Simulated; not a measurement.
# The (100) face of wurtzite ZnO (16-atom slab): surface electronic structure, part 2 of 3

Aim: the bands that angle-resolved photoemission would see on the (100) face of wurtzite ZnO (16-atom slab), and the vacuum level.

What experiments report for this system:
- Work function, clean annealed (10-10) surface: 4.4 eV (photoemission; single crystal, Ar sputtered and annealed in ultrahigh vacuum; 100 K; n-doped sample with donor-type surface defects; work function depends on surface preparation and band bending; value stated in passing in a figure caption). “Ultrafast generation and decay of a surface metal”, 2021, pmc:7881126.
- Work function, pristine mixed-terminated surface: 4.5 eV (laser photoelectron spectroscopy, secondary electron cutoff; hydrothermal single crystal, sputtered and annealed in UHV; Freshly annealed surface; illumination lowers the work function by a few 10 meV). “Local Aspects of Hydrogen-Induced Metallization of the ZnO(10\mathbf\overline10) Surface”, 2015, arxiv:1502.04869.

DFT, PBEsol, plane-wave PAW, scalar-relativistic; PAW set soft_1.

So far, gap on the k-mesh (eV): step 2 (relaxation) 0.878.

### Step 3. Layer-resolved bands, DOS and potential

The main run: bands along the zone's path, each state's share in the top and middle regions, the DOS and the planar potential.

The input, input.yaml:

```yaml
crystal:
  lattice:
    - [3.249308, 0.0, 0.0]
    - [0.0, 5.205709, 0.0]
    - [0.0, 0.0, 23.3799442424]
  atoms:
    - { symbol: O, position: [0.75, 0.6161547884, 0.6991968738] }
    - { symbol: Zn, position: [0.75, -0.0348712942, 0.6861695375] }
    - { symbol: Zn, position: [0.25, 0.5046950896, 0.6638079191] }
    - { symbol: O, position: [0.25, 0.1248725407, 0.6613305334] }
    - { symbol: Zn, position: [0.25, 0.0, 0.580239235] }
    - { symbol: O, position: [0.25, 0.62099, 0.580239235] }
    - { symbol: Zn, position: [0.75, 0.5, 0.540119618] }
    - { symbol: O, position: [0.75, 0.12099, 0.540119618] }
    - { symbol: O, position: [0.75, 0.62099, 0.459880382] }
    - { symbol: Zn, position: [0.75, 0.0, 0.459880382] }
    - { symbol: Zn, position: [0.25, 0.5, 0.419760765] }
    - { symbol: O, position: [0.25, 0.12099, 0.419760765] }
    - { symbol: Zn, position: [0.25, 0.0046950896, 0.3361920809] }
    - { symbol: O, position: [0.25, 0.6248725407, 0.3386694666] }
    - { symbol: Zn, position: [0.75, 0.4651287058, 0.3138304625] }
    - { symbol: O, position: [0.75, 0.1161547884, 0.3008031262] }
kpoints:
  mp_grid: { grid: [8, 6, 1] }
scf:
  occupations: { method: fermi_dirac, width: 0.02 }
  n_extra_bands: 13
hamiltonian:
  xc: pbesol
  pseudopotentials: { kind: paw, paw: { folder: soft_1 }, xc_functional: pbe }
output:
  forces: true
  write_potential: true
  volumetric_format: []
  dos:
    projected: true
    de: 0.05
    e_range: [-30, 12]
    method: { smearing: { sigma: 0.12, scheme: gaussian } }
  eigenstates:
    kpoints:
      - [0.5, 0.0, 0.0]
      - [0.45833333, 0.0, 0.0]
      - [0.41666667, 0.0, 0.0]
      - [0.375, 0.0, 0.0]
      - [0.33333333, 0.0, 0.0]
      - [0.29166667, 0.0, 0.0]
      # [... 28 more points ...]
      - [0.5, 0.16666667, 0.0]
      - [0.5, 0.08333333, 0.0]
    e_range: [-8.0, 6.0]
    unfold:
      supercell_matrix: [[1, 0, 0], [0, 1, 0], [0, 0, 1]]
      layers:
        axis: 3
        edges: [0.129716, 0.379215, 0.421587, 0.578413, 0.620784, 0.870283]
```

The run is started by

```console
dft run input.yaml --threads 4 --pin off --max-ram 11264MiB --backend cpu --events-out ev --progress --plain --runs-dir out
```

Numbers of over 12 decimals in the logs are rounded to 6 here.

Log:

```text
[...]
Crystal: 16 atoms, lattice volume = 395.471 Å³
Basis set: ecut = 420 eV, 7797 PW (Γ), exchange–correlation on 48×72×320 points (8 copies of the dense FFT grid, shifted against one another)
Bands: 85, of which v1, the nominal top of the filled ones, is band 72 counted from 1 (71 counted from 0)
Symmetry: 4 space group operations
[...]
k-points: 20 of 48 (time reversal used)
[...]
SCF iter   1: F=—  HF=-30747.115339 eV  |F-HF|=—  |Δ(HF+E_count)|=         —  Δρ=9.88e-2  dr2=4.40e1  ethr=3.10e-3  ⟨swp⟩=8.4  Hψ=8831  notcnv=0  defer=18
[...]
SCF iter  13: F=-30734.913025 eV  HF=-30734.913025 eV  |F-HF|=3.25e-9  |Δ(HF+E_count)|=   7.33e-8  Δρ=2.60e-6  dr2=1.64e-8  ethr=6.94e-11  ⟨swp⟩=8.4  Hψ=13655  notcnv=0
SCF 1 converged in 13 iterations: F = -30734.913025 eV  dr2 = 1.64e-8
[...]
NSCF: frozen V_eff on 36 k-points
[...]
SCF converged after 13 iterations
Free energy (F): -30734.913025 eV
[...]
Internal energy: -30734.913025 eV  (E = F + TS)
E sigma→0 (E₀):  -30734.913025 eV
Fermi energy:    0.933323 eV
[...]
--- Forces (eV/Å), atoms counted from 1 ---
  atom   1  O      0.00000000     0.00207777    -0.00142468
  atom   2  Zn     0.00000000    -0.00077288     0.00143216
  atom   3  Zn     0.00000000    -0.00126160     0.00293881
  atom   4  O      0.00000000     0.00167653    -0.00409874
  atom   5  Zn    -0.00000000    -0.04730646    -0.40038480
  atom   6  O     -0.00000000    -0.02351053    -0.04402530
  atom   7  Zn     0.00000000     0.14753537     0.17526181
  atom   8  O      0.00000000    -0.07844710     0.19712477
  atom   9  O      0.00000000    -0.07844710    -0.19712477
  atom  10  Zn     0.00000000     0.14753537    -0.17526181
  atom  11  Zn    -0.00000000    -0.04730646     0.40038480
  atom  12  O     -0.00000000    -0.02351053     0.04402530
  atom  13  Zn     0.00000000    -0.00126160    -0.00293881
  atom  14  O      0.00000000     0.00167653     0.00409874
  atom  15  Zn     0.00000000    -0.00077288    -0.00143216
  atom  16  O      0.00000000     0.00207777     0.00142468
  max |Σ_I F_I| component: 1.78e-5 eV/Å
--- Band table (eV; the first three rows and the last of 20) ---
  k-point 0: bands = [... 68 lower, 0.1288, 0.2116, 0.4341, 0.4931, 1.3712, 2.2636, 3.4770, 4.6108, ... 9 higher]
  k-point 1: bands = [... 68 lower, 0.1073, 0.1365, 0.3618, 0.4257, 1.8721, 2.5657, 3.6379, 4.6458, ... 9 higher]
  k-point 2: bands = [... 68 lower, 0.1143, 0.1345, 0.1955, 0.2600, 2.7813, 3.2654, 4.0860, 4.7203, ... 9 higher]
  k-point 19: bands = [... 68 lower, -0.9725, -0.9725, -0.5405, -0.5405, 5.4233, 5.4233, 6.0412, 6.0412, ... 9 higher]
```

Elapsed: 1.8 min, on 4 threads of Intel Xeon at 2.50GHz (Skylake/Cascade Lake), shared host; peak memory 1.7 GiB; 7.1 min of CPU time.

Reading the cycles: dr2 is the Hartree energy of the density residual (eV), the measure of convergence; HF is the Harris–Foulkes estimate of the energy, which meets the free energy F at convergence.

Numbers from this step:

- free energy: -30734.9130 eV
- Fermi energy: 0.9333 eV
- gap on the k-mesh: 0.8782 eV
- zero of energy: valence-band maximum
- share of occupied states in no projected shell: 0.0095 of the occupied states in the window
- ionisation potential, upper face: 5.752 eV
- upper vacuum level less the lowest empty level (Kohn–Sham affinity): 4.874 eV
- ionisation potential, lower face: 5.752 eV

A(k,E), total over k along the path and E. Zero: valence-band maximum.

Ten even steps from '0' (0.1 eV⁻¹) to '9' (18.4 eV⁻¹), each cell a mean:
```
2100000011111111111111111001123222122
2200000000111111211111011112221112222
0021000000000001111111111221000000000
0001100000000000011111111000000000000
0000010000000000001111000000000000000
0000000000000000000000000000000000000
0000000000000000000000000000000000000
0000000000000000000000000000000000000
0000000000000000000000000000000000000
0000000000001000000000000000000000000
0000011234444443333321110000000000000
2233334333333344433333322222211222222
3333322322222222346656667777777654433
2222322222222232332223322222334443222
3332233222111112122223343321100113433
4443322222222212321111223343221122244
6666555444444443222222222345667766666
9999999999999988999999999988888888889
9999999988888887766666677778889999999
9999999999999999999999999999988889999
3333334455555556666666666655555554433
0000000000000000111111000011111100000
```
Columns: k along the path (Å⁻¹) from 0 to 3.14 (not evenly spaced); rows upwards: E (eV) from -7.26 to 6.02.

A(k,E), top over k along the path and E. Zero: valence-band maximum.

Values in eV⁻¹, 12 rows by 16 columns, each cell a mean:
```
0.81 0.27 0.22 0.39 0.77 0.87 0.92 0.99 0.97 0.71 0.66 0.55 1.09 1.27 1.18 1.09
0.57 0.77 0.48 0.28 0.27 0.27 0.38 0.70 0.86 0.88 1.00 0.94 0.42 0.31 0.34 0.42
0.02 0.13 0.49 0.40 0.28 0.27 0.30 0.59 0.64 0.54 0.14 0.03 0.02 0.02 0.02 0.02
0.02 0.02 0.08 0.39 0.36 0.31 0.41 0.19 0.05 0.04 0.03 0.02 0.02 0.02 0.02 0.02
0.03 0.03 0.04 0.07 0.26 0.31 0.17 0.06 0.05 0.04 0.03 0.03 0.03 0.03 0.03 0.03
0.10 0.17 0.41 0.95 1.64 1.78 1.55 1.28 1.18 0.71 0.41 0.14 0.09 0.09 0.09 0.10
1.50 1.71 1.77 1.55 1.00 0.95 1.23 1.62 1.89 2.07 2.16 2.27 2.19 2.03 1.69 1.51
1.29 1.27 1.17 0.99 1.14 1.07 1.27 1.45 1.36 1.63 1.38 1.19 1.30 1.48 1.66 1.29
2.19 1.85 1.55 1.38 1.01 0.98 1.19 1.08 1.02 1.07 1.53 1.80 1.62 1.50 1.60 2.15
3.81 3.96 4.02 3.91 3.88 3.82 3.28 2.92 2.90 2.98 3.07 3.11 3.14 3.20 3.52 3.80
3.91 3.87 3.92 3.71 3.63 3.65 3.64 3.63 3.63 3.60 3.59 3.84 4.06 4.15 4.03 3.96
1.32 1.27 1.22 1.54 1.74 1.78 1.89 2.05 2.06 2.04 1.90 1.69 1.56 1.54 1.44 1.33
```
Columns: k along the path (Å⁻¹) from 0 to 3.14 (not evenly spaced); rows upwards: E (eV) from -7.26 to 6.02.

A(k,E), middle over k along the path and E. Zero: valence-band maximum.

Values in eV⁻¹, 12 rows by 16 columns, each cell a mean:
```
0.8 0.2 0.2 0.4 0.7 0.7 0.6 0.8 0.8 0.7 0.7 0.7 1.2 1.1 1.0 1.0
0.2 0.5 0.3 0.2 0.3 0.3 0.5 0.8 0.9 0.9 0.9 0.7 0.4 0.3 0.2 0.1
0.0 0.1 0.3 0.3 0.3 0.3 0.3 0.5 0.6 0.4 0.1 0.0 0.0 0.0 0.0 0.0
0.0 0.0 0.1 0.3 0.2 0.2 0.3 0.2 0.1 0.0 0.0 0.0 0.0 0.0 0.0 0.0
0.0 0.0 0.0 0.1 0.3 0.3 0.2 0.1 0.1 0.0 0.0 0.0 0.0 0.0 0.0 0.0
0.1 0.1 0.4 0.9 1.1 1.3 1.0 0.7 0.6 0.4 0.2 0.1 0.1 0.1 0.1 0.1
2.1 2.0 2.0 2.3 2.5 2.6 2.9 3.3 3.7 3.5 3.3 3.1 2.7 2.4 2.3 2.2
1.5 2.1 2.3 1.9 1.6 1.4 1.7 2.0 2.0 2.3 2.1 1.8 2.2 2.5 2.3 1.3
3.0 2.5 2.0 1.7 1.5 1.4 1.7 1.6 1.3 1.5 2.0 2.4 2.2 2.1 2.2 3.0
6.8 6.5 6.3 6.0 5.9 5.8 5.3 5.1 5.1 5.1 5.2 5.3 5.5 5.6 6.1 6.8
5.8 6.0 6.3 6.5 6.6 6.6 6.1 5.6 5.5 5.5 5.6 5.7 5.8 6.0 6.2 5.9
0.7 0.8 0.7 0.7 0.8 0.9 1.3 1.8 1.9 1.9 1.7 1.6 1.5 1.4 0.9 0.7
```
Columns: k along the path (Å⁻¹) from 0 to 3.14 (not evenly spaced); rows upwards: E (eV) from -7.26 to 6.02.

Peaks of A(k,E) at the labelled points: for each region the eleven nearest the zero at most, each over 6 % of that point's highest, and the highest may be left out; weight and spread sum the levels within three half widths or 0.3 eV, so near peaks share levels. Peaks of the spectral function, the first 40 of 132 rows:

| point | weight on | E (eV) | A (1/eV) | weight near the peak | rms spread of levels (eV) |
| --- | --- | --- | --- | --- | --- |
| X | total | -4.3 | 19.93 | 9 | 0.14 |
| X | total | -4.1 | 15.83 | 10 | 0.172 |
| X | total | -3.44 | 12.86 | 4 | 0.092 |
| X | total | -3.24 | 8.22 | 7 | 0.202 |
| X | total | -2.98 | 13.44 | 5 | 0.112 |
| X | total | -2.56 | 5.4 | 1 | 0 |
| X | total | -2.22 | 6.114 | 2 | 0.065 |
| X | total | -2.12 | 6.086 | 2 | 0.065 |
| X | total | -1.66 | 8.7 | 3 | 0.076 |
| X | total | -1.28 | 9.561 | 4 | 0.165 |
| X | total | -0.94 | 9.766 | 3 | 0.061 |
| X | top | -4.06 | 3.786 | 2.61 | 0.181 |
| X | top | -3.44 | 3.586 | 1.185 | 0.098 |
| X | top | -3.24 | 2.38 | 1.782 | 0.189 |
| X | top | -3.08 | 2.245 | 1.029 | 0.116 |
| X | top | -2.98 | 2.276 | 1.029 | 0.116 |
| X | top | -2.56 | 1.166 | 0.199 | 0 |
| X | top | -2.22 | 2.569 | 0.911 | 0.065 |
| X | top | -2.12 | 2.516 | 0.911 | 0.065 |
| X | top | -1.68 | 1.73 | 0.433 | 0.037 |
| X | top | -1.26 | 1.623 | 0.54 | 0.109 |
| X | top | -0.94 | 4.168 | 1.194 | 0.052 |
| X | middle | -4.46 | 6.457 | 3.704 | 0.159 |
| X | middle | -4.3 | 7.864 | 3.969 | 0.148 |
| X | middle | -4.1 | 6.579 | 3.672 | 0.158 |
| X | middle | -3.44 | 4.017 | 1.116 | 0.079 |
| X | middle | -2.96 | 7.089 | 2.179 | 0.087 |
| X | middle | -2.56 | 2.119 | 0.406 | 0 |
| X | middle | -2.22 | 0.725 | 0.132 | 0.064 |
| X | middle | -2.1 | 0.739 | 0.132 | 0.064 |
| X | middle | -1.54 | 4.653 | 2.524 | 0.163 |
| X | middle | -1.28 | 4.601 | 2.238 | 0.164 |
| X | middle | -1.08 | 2.078 | 1.401 | 0.11 |
| Γ | total | -2.46 | 5.47 | 3 | 0.118 |
| Γ | total | -2.22 | 8.093 | 4 | 0.146 |
| Γ | total | -1.72 | 5.146 | 1 | 0 |
| Γ | total | -1.4 | 5.802 | 3 | 0.11 |
| Γ | total | -1.2 | 7.681 | 3 | 0.11 |
| Γ | total | -0.86 | 6.541 | 4 | 0.208 |
| Γ | total | -0.72 | 7.293 | 4 | 0.144 |

The DOS has structure finer than the step of the table below, so its rows give means over 1 eV, whole bins alone (the curve runs from -20.2 to 7.02 eV). Peaks (eV: height): total -17.3: 14.1, -5.7: 46.5, -4.6: 41.9, -1.5: 18.9; Zn 3d -5.7: 35.8, -4.6: 39.5; O 2p -5.8: 10.0, -2.5: 8.22, -2.1: 10.7, -1.5: 14.1; Zn 4s 4.5: 2.23, 5.4: 2.61, 6.1: 2.05, 6.6: 1.82; Zn 4p* 5.1: 2.88, 5.4: 2.61, 6.1: 3.93.

* holds the states left over by the projection beside any projected weight of its own. Table of DOS by E, zero at the valence-band maximum; means over each step; values in states/eV/cell:

| E (eV) | total | Zn 3d | O 2p | Zn 4s | Zn 4p* | O 2s |
| --- | --- | --- | --- | --- | --- | --- |
| -19 | 0.0237 | 5.2e-4 | 3.4e-5 | 0.00473 | 0 | 0.0183 |
| -18 | 7.04 | 0.236 | 0.0102 | 0.809 | 0 | 5.96 |
| -17 | 8.93 | 0.397 | 0.0336 | 0.504 | 0 | 7.95 |
| -16 | 0.00638 | 3.3e-4 | 4.8e-5 | 2.4e-4 | 0 | 0.00573 |
| -15 | 0 | 0 | 0 | 0 | 0 | 0 |
| -14 | 0 | 0 | 0 | 0 | 0 | 0 |
| -13 | 0 | 0 | 0 | 0 | 0 | 0 |
| -12 | 0 | 0 | 0 | 0 | 0 | 0 |
| -11 | 0 | 0 | 0 | 0 | 0 | 0 |
| -10 | 0 | 0 | 0 | 0 | 0 | 0 |
| -9 | 0 | 0 | 0 | 0 | 0 | 0 |
| -8 | 0 | 0 | 0 | 0 | 0 | 0 |
| -7 | 4.69 | 2.78 | 1.58 | 0.286 | 0.0243 | 0.0168 |
| -6 | 31.3 | 22.3 | 7.85 | 1.00 | 0.134 | 0.0902 |
| -5 | 33.5 | 29.1 | 3.77 | 0.427 | 0.108 | 0.103 |
| -4 | 19.2 | 15.0 | 3.11 | 0.719 | 0.122 | 0.320 |
| -3 | 9.77 | 3.74 | 4.98 | 0.510 | 0.258 | 0.281 |
| -2 | 13.0 | 3.15 | 9.00 | 0.317 | 0.389 | 0.170 |
| -1 | 13.8 | 2.68 | 10.6 | 0.124 | 0.298 | 0.0585 |
| 0 | 2.64 | 0.494 | 2.09 | 0.0140 | 0.0415 | 0.00460 |
| 1 | 0.144 | 0.00287 | 0.0319 | 0.0780 | 0.00337 | 0.0276 |
| 2 | 0.648 | 0.0102 | 0.161 | 0.353 | 0.0231 | 0.0999 |
| 3 | 1.63 | 0.0151 | 0.391 | 0.926 | 0.108 | 0.189 |
| 4 | 2.81 | 0.0139 | 0.531 | 1.52 | 0.545 | 0.200 |
| 5 | 4.87 | 0.0177 | 0.588 | 1.90 | 2.18 | 0.176 |
| 6 | 5.31 | 0.0216 | 0.521 | 1.69 | 2.95 | 0.122 |

This run's widths, added to any smearing of the DOS itself: Gaussian 0.2 eV, Lorentzian 0.2 eV plus 0.05 an eV of depth. Intensity against binding energy, zero at the valence-band maximum; values in % of the maximum within 13 eV:

| binding energy (eV) | 21.2 eV | 60 eV | 1253.6 eV | 1486.7 eV | 8047.8 eV |
| --- | --- | --- | --- | --- | --- |
| -1 | 2.47 | 1.48 | 0.834 | 0.838 | 1.11 |
| 0 | 16.4 | 8.60 | 2.73 | 2.73 | 3.20 |
| 1 | 93.4 | 43.0 | 12.9 | 12.9 | 15.9 |
| 2 | 78.3 | 36.4 | 15.6 | 15.7 | 23.9 |
| 3 | 47.8 | 29.1 | 19.1 | 19.3 | 31.0 |
| 4 | 46.4 | 51.9 | 51.3 | 51.5 | 64.3 |
| 5 | 64.4 | 88.0 | 91.5 | 91.4 | 91.8 |
| 6 | 77.6 | 77.6 | 70.3 | 70.3 | 80.9 |
| 7 | 18.9 | 18.5 | 14.2 | 14.2 | 18.6 |
| 8 | 3.80 | 3.88 | 3.33 | 3.35 | 4.34 |
| 9 | 1.78 | 1.85 | 1.66 | 1.68 | 2.41 |
| 10 | 1.06 | 1.14 | 1.06 | 1.08 | 1.84 |
| 11 | 0.718 | 0.808 | 0.798 | 0.823 | 1.73 |
| 12 | - | 0.647 | 0.691 | 0.727 | 1.93 |
| 13 | - | 0.591 | 0.703 | 0.756 | 2.52 |
| 14 | - | 0.651 | 0.876 | 0.965 | 3.88 |
| 15 | - | 0.973 | 1.46 | 1.64 | 7.48 |
| 16 | - | 2.59 | 3.99 | 4.54 | 22.1 |
| 17 | - | 8.52 | 14.8 | 16.9 | 85.1 |
| 18 | - | 6.34 | 12.6 | 14.5 | 76.4 |
| 19 | - | 1.96 | 3.59 | 4.12 | 21.5 |
| 20 | - | 0.724 | 1.27 | 1.45 | 7.25 |

Maxima picked by a test of local sharpness, so broad peaks and shoulders can be missing; peaks within 0.45 eV of a curve's cut are left out. Valence peaks, by row:

| photon energy (eV) | binding energy (eV) | height (% of the maximum within 13 eV) | main shell | its share (%) |
| --- | --- | --- | --- | --- |
| 21.2 | 5.66 | 89 | O 2p | 64.72 |
| 21.2 | 3.81 | 47.56 | O 2p | 72.18 |
| 21.2 | 1.41 | 100 | O 2p | 95.48 |
| 60 | 17.01 | 8.545 | O 2s | 87.31 |
| 60 | 5.61 | 100 | Zn 3d | 81.02 |
| 60 | 1.41 | 43.15 | O 2p | 75.85 |
| 60 | 1.01 | 43 | O 2p | 79.54 |
| 1254 | 17.31 | 16.08 | O 2s | 90.65 |
| 1254 | 5.56 | 94.3 | Zn 3d | 97.52 |
| 1254 | 4.66 | 100 | Zn 3d | 98.44 |
| 1254 | 1.51 | 15.97 | Zn 3d | 81.61 |
| 1487 | 17.31 | 18.45 | O 2s | 91.11 |
| 1487 | 5.56 | 94.17 | Zn 3d | 97.29 |
| 1487 | 4.66 | 100 | Zn 3d | 98.24 |
| 1487 | 1.51 | 16.03 | Zn 3d | 81.12 |
| 8048 | 17.36 | 94.68 | O 2s | 87.89 |
| 8048 | 5.61 | 97.29 | Zn 3d | 81.87 |
| 8048 | 4.61 | 100 | Zn 3d | 86.33 |
| 8048 | 2.56 | 27.78 | Zn 3d | 45.3 |

(Part 2 of 3 ends here.)

[Logs are printed without paths, hosts, clocks, repeated set-up lines and the standing remarks that a program may print on its own settings, such as how far it seeks lower states.]

[Hosts, paths, dates, database ids (printed as entryN), source tags and the programs' standing remarks are cut or masked in the printed files.]

[Maps of the electrostatic potential energy from the program leave out the sawtooth potential of an applied field or a dipole correction, so their vacuum need not be flat; work functions include it.]
